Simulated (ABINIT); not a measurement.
Two runs on KCaCl3 (Pm-3m).

```xyz
5
Lattice="5.3935 0.0000 0.0000 0.0000 5.3935 0.0000 0.0000 0.0000 5.3935" Properties=species:S:1:pos:R:3 pbc="T T T"
K     0.0000    0.0000    0.0000
Ca    2.6968    2.6968    2.6968
Cl    0.0000    2.6968    2.6968
Cl    2.6968    0.0000    2.6968
Cl    2.6968    2.6968    0.0000
```

The cell and positions are those that the Materials Project relaxed with its own functionals (PBE, PBE+U or r2SCAN), kept fixed.

The first (ABINIT, G0W0 on PBEsol, norm-conserving files, 2×2×2 mesh, 123 bands, screening to 106.1 eV, Godby-Needs plasmon pole) moved the gap on the mesh from 4.65 eV to 7.07 eV.

Q: What gap does the second give (ABINIT, evGW0 on PBEsol, norm-conserving files, 2×2×2 mesh, 123 bands, screening to 106.1 eV, Godby-Needs plasmon pole, carried to self-consistency)?

7.43 eV, that is +0.36 eV from the first. Updating the levels in G widens the gap a little.

The 2×2×2 mesh is coarse for this cell, which bears on the long-range parts of exchange and screening.

This is the ideal cubic cell; many perovskites, halides above all, are cubic only on average, and local tilts or off-centring can widen the gap.

Measured cost of this study's runs, whether or not they are used above (ABINIT, PBEsol, KCaCl3, 5 atoms, cutoff 33 Ha), all on 4 MPI ranks of Arm Neoverse V1, shared host:

| run | k-mesh | bands | screening cutoff | frequencies | runs | wall time |
| --- | --- | --- | --- | --- | --- | --- |
| SCF | 4×4×4 | – | – | – | 1 | 38 s |
| states at fixed density | 2×2×2 | 135 | – | – | 1 | 48 s |
| screening | 2×2×2 | 123 | 3.9 Ha | plasmon pole | 1 | 28 s |
| G0W0 self-energy | 2×2×2 | 123 | 3.9 Ha | plasmon pole | 1 | 17 s |
| evGW0 self-energy, one cycle | 2×2×2 | 123 | 3.9 Ha | plasmon pole | 3 | 91 to 92 s each |

Each time is that of one step. Some steps read the files of earlier runs, which need not all be listed here.

[Paths, hosts, dates, memory and timing lines, banners, echoed tables and standing remarks are left out of the program output.]

[Logs are printed without paths, hosts, clocks, repeated set-up lines and the standing remarks that a program may print on its own settings, such as how far it seeks lower states.]

[Runs of the session that timed out or met a known fault of the program may be left out.]

[Hosts, paths, dates, database ids (printed as entryN), source tags and the programs' standing remarks are cut or masked in the printed files.]

[G0W0 gaps are taken among the corrected bands and points alone; a level outside them can change the order at an edge.]

[Where the unnamed code stands beside ABINIT at settings called matched, ABINIT's density can come from a denser mesh and the files from another edition; pairs whose starting gaps differed by over 0.03 eV were left out, so agreement reads better than it is.]
